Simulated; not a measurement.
# H_i (bond centre, by O) (0) in a 24-atom cell of HfO2 (P2_1/c), part 2 of 2

Wanted: the geometry of H_i (bond centre, by O) at charge 0 in HfO2 (P2_1/c), and the states that it brings. We take a cell of 24 host atoms with 1 H put in.

Plane-wave PAW DFT, PBEsol; relaxation and single points of a defect supercell.

So far. Step 2 (Relaxation, PBEsol): Among the atoms that came to bonding distance: O20–H25 1.00 Å (from 3.27).

## (3) Single point

Level of this step: plane-wave PAW DFT, PBEsol; single point of a neutral defect supercell on the structure relaxed with PBEsol; PAW set soft_1.

The relaxed structure is kept and the sampling changed to a 2×2×2 shifted mesh. This run also reports how far each state near the gap is spread, and the spin density at the nuclei.

The sampling is now a 2×2×2 shifted mesh.

q0_M1.point/input.yaml

```yaml
crystal:
  checkpoint: "../q0_M1.relax.run"
  host: checkpoint
basis:
  ecutwfc: 420
  xc_grid: 2
hamiltonian:
  xc: pbesol
  pseudopotentials: { kind: paw, paw: { folder: soft_1 }, xc_functional: pbe }
kpoints:
  mp_grid: { grid: [2, 2, 2], shift: [0.5, 0.5, 0.5] }
magnetization:
  spin_polarized: true
  initial_magnetization: 1
  spin_locking: { lock_magnetization: hard }
scf:
  occupations: { method: fermi_dirac, width: 0.01 }
  max_iter: 100
output:
  forces: true
  eigenvalues: true
  charged_corrections:
    epsilon: [[5.04, 0.0, 0.14], [0.0, 5.07, 0.0], [0.14, 0.0, 4.75]]
    static_epsilon: [[20.65, 0.0, 1.35], [0.0, 18.84, 0.0], [1.35, 0.0, 15.26]]
    defect_position: [0.959264, 0.197493, 0.44044]
  eigenstates: { localisation: true }
  populations: true
  efg: {}
checkpoint:
  read: "../q0_M1.relax.run"
  write: "../q0_M1.point.run"
  compress: false
  write_wavefunctions: false
  write_every: 100000
```

Launch:

```
$ dft run input.yaml --threads 4 --pin off --max-ram 15073MiB --backend cpu --events-out ev --progress --plain --runs-dir out
```

Numbers of over 12 decimals in the logs are rounded to 6 here.

What it wrote:

```text
[...]
crystal.checkpoint: the structure is that of <dir>, a `relax` run, at its step 24: its result, under pbesol at a charge of 0 e; 25 atoms read, 0 with a starting moment; crystal.structure_sha256 for this input is
Hf: output.efg is read without spin–orbit coupling, which moves field gradients at and beside such atoms by some per cent and up to a factor of two; PAW files take it under magnetization.noncollinear and magnetization.spin_orbit
[...]
Crystal: 25 atoms, lattice volume = 274.249 Å³
Basis set: ecut = 420 eV, 5373 PW (Γ), exchange–correlation on 100×90×100 points (8 copies of the dense FFT grid, shifted against one another)
Bands: 184, of which v1, the nominal top of the filled ones, is band 153 counted from 1 (152 counted from 0)
Symmetry: 1 space group operations
[...]
k-points: 4 of 8 (time reversal used)
[...]
Stability of the state it starts from, as read at its close in the collinear treatment: not read negative (Ritz values of 1 − χ₀K, real part plus size of imaginary part, from 1.1 to 1.3, by its mixing steps under no symmetry); [...]
Starting moments: Σ|m| = 1 μB on 25 of 25 sites; this step starts from the density that it was given
[...]
iter 1 solved again at ethr=9.15e-6 eV; its pass at ethr=3.10e-3 eV (dr2=2.79e-2 eV) is discarded
[...]
SCF iter  10: F=-133821.637391 eV  HF=-133821.637391 eV  |F-HF|=1.01e-8  |Δ(HF+E_count)|=   9.72e-9  Δρ=9.20e-7 (↑8.98e-7 ↓9.20e-7)  dr2=8.01e-9  dr2_m=3.96e-11  M=1.000 μB ∫|m|=1.040 μB  ethr=5.08e-12  ⟨swp⟩=4.5  Hψ=4403  notcnv=0
SCF 1 converged in 10 iterations: F = -133821.637391 eV  dr2 = 8.01e-9
[...]
SCF converged after 10 iterations
[...]
Magnetization: 1.0000 μB (153.0000 up, 152.0000 down)
Absolute magnetization: 1.0514 μB (∫|ρ↑−ρ↓|, with the PAW one-centre terms)
[...]
Per-site moments (μB) at R_I (Å): [(0.025240, 0.848903), (0.028986, 0.843598), (0.012729, 0.836743), [... 22 left out ...]
Free energy (F): -133821.637391 eV
[...]
Internal energy: -133821.637390 eV  (E = F + TS)
E sigma→0 (E₀):  -133821.637390 eV
Entropy (-TS):   -0.000001 eV (-0.000 meV/atom)
Fermi energy:    17.244432 (↑ 17.342591, ↓ 15.072680) eV
[...]
--- Forces (eV/Å), atoms counted from 1 ---
  atom   1  Hf    -0.19663055    -0.18612063     0.11262919
  atom   2  Hf    -0.00181282     0.16704905    -0.00790976
  [... 2 atoms left out ...]
  atom   5  Hf     0.26246827    -0.15551201    -0.03338303
  [... 2 atoms left out ...]
  atom   8  Hf     0.15365861    -0.18840522    -0.01565150
  atom   9  O     -0.11537775    -0.13708541    -0.00170807
  [... 1 atom left out ...]
  atom  11  O     -0.08326691     0.06496621    -0.06517695
  [... 2 atoms left out ...]
  atom  14  O      0.00871833     0.10750631    -0.06740132
  atom  15  O      0.21715758     0.20986061     0.05953375
  [... 2 atoms left out ...]
  atom  18  O     -0.05538292     0.00816601     0.16575495
  atom  19  O     -0.10326120    -0.13485009    -0.08479679
  [... 5 atoms left out ...]
  atom  25  H     -0.00950994     0.00181865     0.04934575
  max |Σ_I F_I| component: 2.76e-6 eV/Å
--- PAW observables at the nuclei: V_zz in 10²¹ V/m², potentials from the cell's mean, atoms counted from 1 ---
  [... 2 lines on atoms farther from the defect left out ...]
  atom   2  Hf V_zz =   +12.663377   η = 0.0468   by run symmetry: allowed
            electrostatic potential = -14184.597214 V   contact ρ = 8663418.892871 e/Å³   contact ρ_s (e/Å³): all electrons +0.754014, valence +0.766549
  [... 4 lines on atoms farther from the defect left out ...]
  atom   5  Hf V_zz =   -10.770186   η = 0.8837   by run symmetry: allowed
[...]
atom   8  Hf V_zz =   +17.525399   η = 0.6321   by run symmetry: allowed
[...]
atom   9  O  V_zz =    -1.213822   η = 0.6881   by run symmetry: allowed
[...]
atom  11  O  V_zz =    -1.462011   η = 0.5941   by run symmetry: allowed
[...]
atom  14  O  V_zz =    -1.285070   η = 0.9561   by run symmetry: allowed
[...]
atom  15  O  V_zz =    -1.084972   η = 0.3511   by run symmetry: allowed
[...]
atom  18  O  V_zz =    +1.574545   η = 0.8184   by run symmetry: allowed
[...]
atom  19  O  V_zz =    -1.445544   η = 0.5348   by run symmetry: allowed
[...]
atom  25  H  V_zz =    +3.246153   η = 0.0371   by run symmetry: allowed
[...]
--- Band table (eV; the first three rows and the last of 8) ---
[...]
[... further k-points left out ...]
--- Löwdin populations: 25 sites ---
  site symbol       q [e]    m [muB]
     0     Hf     24.6573     0.0747
     1     Hf     24.6608     0.0879
  [... 2 atoms left out ...]
     4     Hf     24.7566     0.2463
  [... 2 atoms left out ...]
     7     Hf     24.6661     0.0571
     8      O      6.6350     0.0021
  [... 1 atom left out ...]
    10      O      6.6615     0.0038
  [... 2 atoms left out ...]
    13      O      6.6684     0.0025
    14      O      6.6226     0.0171
  [... 2 atoms left out ...]
    17      O      6.6488    -0.0026
    18      O      6.5977     0.0096
  [... 5 atoms left out ...]
    24      H      0.6264     0.0029
  spilling = 0.002734 (of n_electrons = 305.000000)
```

The job ended after 26 s (4 threads of Arm Neoverse V2, shared host; peak memory 1.4 GiB).

Under PBEsol at a 2×2×2 shifted mesh the largest force component on this structure is 0.36 eV/Å, so it isn't at rest in these settings.

States next to the filling edge at the first k-point, on the run's own zero (eigenstates.tsv). The participation number counts the atoms that a state is spread over, of 25; bands count from 0.

| spin | band | energy (eV) | occupation | participation | largest share on | share |
| --- | --- | --- | --- | --- | --- | --- |
| down | 146 | 12.224 | 1.00 | 14.9 | O19 | 0.11 |
| down | 147 | 12.306 | 1.00 | 15.7 | O23 | 0.10 |
| down | 148 | 12.374 | 1.00 | 12.4 | O17 | 0.15 |
| down | 149 | 12.458 | 1.00 | 10.7 | O23 | 0.22 |
| down | 150 | 12.572 | 1.00 | 10.2 | O24 | 0.19 |
| down | 151 | 12.888 | 1.00 | 8.9 | O23 | 0.17 |
| down | 152 | 17.354 | 0.00 | 13.9 | Hf5 | 0.15 |
| down | 153 | 17.663 | 0.00 | 15.8 | Hf6 | 0.13 |
| down | 154 | 17.772 | 0.00 | 12.0 | Hf6 | 0.18 |
| down | 155 | 17.934 | 0.00 | 16.9 | Hf8 | 0.12 |
| down | 156 | 18.161 | 0.00 | 13.7 | Hf4 | 0.18 |
| up | 147 | 12.295 | 1.00 | 15.6 | O18 | 0.10 |
| up | 148 | 12.359 | 1.00 | 12.6 | O17 | 0.14 |
| up | 149 | 12.443 | 1.00 | 11.0 | O23 | 0.22 |
| up | 150 | 12.558 | 1.00 | 10.2 | O24 | 0.19 |
| up | 151 | 12.876 | 1.00 | 8.8 | O23 | 0.18 |
| up | 152 | 17.024 | 1.00 | 12.7 | Hf5 | 0.15 |
| up | 153 | 17.578 | 0.00 | 17.0 | Hf6 | 0.12 |
| up | 154 | 17.677 | 0.00 | 13.2 | Hf7 | 0.18 |
| up | 155 | 17.855 | 0.00 | 16.3 | Hf8 | 0.12 |
| up | 156 | 18.043 | 0.00 | 14.3 | Hf4 | 0.17 |
| up | 157 | 18.239 | 0.00 | 16.2 | Hf4 | 0.11 |

Under PBEsol at the first k-point of a 2×2×2 shifted mesh, the highest filled state is spin up, spread over 13 of 25 atoms, and the lowest empty one, 0.33 eV above it, is spin down, spread over 14 of 25 atoms.

Valence electrons by atom (Löwdin), nearest atoms first, with the excess over far atoms of the same element, which can also hold differences between inequivalent host sites (the log counts sites from 0):

| atom | distance from the centre (Å) | electrons | excess |
| --- | --- | --- | --- |
| O14 | 1.05 | 6.668 | 0.043 |
| Hf5 | 1.16 | 24.757 | 0.086 |
| H25 | 2.08 | 0.626 | - |
| O11 | 2.14 | 6.661 | 0.036 |
| O18 | 2.22 | 6.649 | 0.023 |
| O9 | 2.25 | 6.635 | 0.010 |
| Hf8 | 2.62 | 24.666 | -0.004 |
| O19 | 2.79 | 6.598 | -0.028 |

The largest moments in the atoms' spheres: Hf5 0.08, Hf7 0.06, Hf4 0.05, Hf2 0.03, Hf1 0.03, O15 0.02 μB.

Contact couplings A = (2/3) μ0 ge μB gN μN ρs / (2S h), for each element's most abundant magnetic isotope:

| atom | isotope | distance from the centre (Å) | contact spin density (e/Å³) | A (MHz) |
| --- | --- | --- | --- | --- |
| Hf2 | 177Hf | 2.82 | 0.754 | 20.3 |
| Hf1 | 177Hf | 3.68 | 0.706 | 19.0 |
| Hf5 | 177Hf | 1.16 | -0.678 | -18.2 |
| Hf4 | 177Hf | 3.04 | 0.484 | 13.0 |
| Hf7 | 177Hf | 3.76 | -0.454 | -12.2 |
| Hf3 | 177Hf | 3.57 | 0.410 | 11.0 |
| Hf6 | 177Hf | 4.46 | 0.317 | 8.5 |
| O19 | 17O | 2.79 | 0.0612 | -5.5 |
| H25 | 1H | 2.08 | 0.00606 | 4.0 |
| O15 | 17O | 2.93 | 0.0205 | -1.8 |

## (4) A series in k-mesh

q0_M1.s0/input.yaml, as its differences from q0_M1.point/input.yaml of step 3:

```diff
@@ -10,3 +10,3 @@
 kpoints:
-  mp_grid: { grid: [2, 2, 2], shift: [0.5, 0.5, 0.5] }
+  mp_grid: { grid: [1, 1, 1] }
 magnetization:
@@ -25,8 +25,5 @@
     defect_position: [0.959264, 0.197493, 0.44044]
-  eigenstates: { localisation: true }
-  populations: true
-  efg: {}
 checkpoint:
   read: "../q0_M1.relax.run"
-  write: "../q0_M1.point.run"
+  write: "../q0_M1.s0.run"
   compress: false
```

Single points on the same structure, on Arm Neoverse V2, shared host:

| setting | threads | energy less the last (eV) | largest force (eV/Å) | SCF cycles | time | peak memory (GiB) |
| --- | --- | --- | --- | --- | --- | --- |
| 1x1x1 Gamma | 4 | 0.7707 | 0.588 | 11 | 4.1 s | 0.66 |
| 1x1x1 quarter point | 4 | -0.0945 | 0.028 | 2 | 2.8 s | 0.82 |
| 1x1x1 zone corner | 4 | -0.7932 | 0.315 | 9 | 3.7 s | 0.77 |
| 2x2x2 Gamma | 4 | 0.0052 | 0.403 | 9 | 17 s | 1.6 |
| 3x3x3 Gamma | 4 | 0.0000 | 0.392 | 10 | 75 s | 1.9 |

From the caveats of place-levels on the PBEsol run of this state at a 2×2×2 shifted mesh, each cut to its opening words:

- charge 0 (1 μB): its alignment with the host at atomic sites is doubtful: a part of the defect, H at [0.7363, 0.5250, 0.3254], stands 2.08 Å off the defect's place or the [...]
- charge 0 (1 μB): its alignment with the host at atomic sites is doubtful: the mean over the far sites moves by +0.1701 eV from their farther parts to their nearer, more than [...]

## (5) What came out

* charge: 0
* total moment: 1.00 μB, locked in the input
* energy gained in the first finished relaxation of this state as set up: 11.27 eV, from the start as set up
* largest displacement from the places given at the start: 2.08 Å
* neighbours of H25: O 1.00, O 1.87, O 2.15, Hf 2.35, O 2.39, Hf 2.60 Å
* highest filled state at the first k-point: spin up, spread over 13 of 25 atoms
* lowest empty state at the first k-point: 0.33 eV above it, spin down, spread over 14 of 25 atoms

In words: At charge 0 the cell relaxes by 11.27 eV from its start (a figure that depends in part on that start) in its first finished relaxation; after the last one (PBEsol) atoms stand up to 2.08 Å from the places given at the start; at the first k-point the highest filled state is spread over 13 of 25 atoms and the lowest empty one lies 0.33 eV above it. place-levels (PBEsol) holds charge 0 at 1 μB, and puts (+1/0) at 4.21 eV (no change of the lowest state) and (0/−1) at 1.83 eV (no change of the lowest state) above the valence top, with a gap of 4.07 eV. The energy fell by 11.275 eV from the randomly displaced start; against the sites as typed, H25 ends farthest off, by 2.08 Å, once the mean shift is taken out. H25 ends 2.08 Å from where it was put, so the defect's name tells the start alone. Under PBEsol the spin or a carrier reads as spread out; as far as it is, those hyperfine couplings shrink as the cell grows and aren't those of a centre alone. What this leaves open: the images are only 6.7 Å apart; PBEsol makes the gap too small and tends to spread out bound carriers; spin–orbit coupling, which can matter with heavy atoms, is left out; force components of up to 0.36 eV/Å remain in a run at the final settings.

[Logs are printed without paths, hosts, clocks, repeated set-up lines and the standing remarks that a program may print on its own settings, such as how far it seeks lower states.]

[Hosts, paths, dates, database ids (printed as entryN), source tags and the programs' standing remarks are cut or masked in the printed files.]

[A defect's name tells the site on which it was built; relaxed atoms can leave that site.]

[For some hosts the program warned that the k-mesh of the response run may be too coarse for force constants and the static dielectric constant; such warnings are not shown here.]
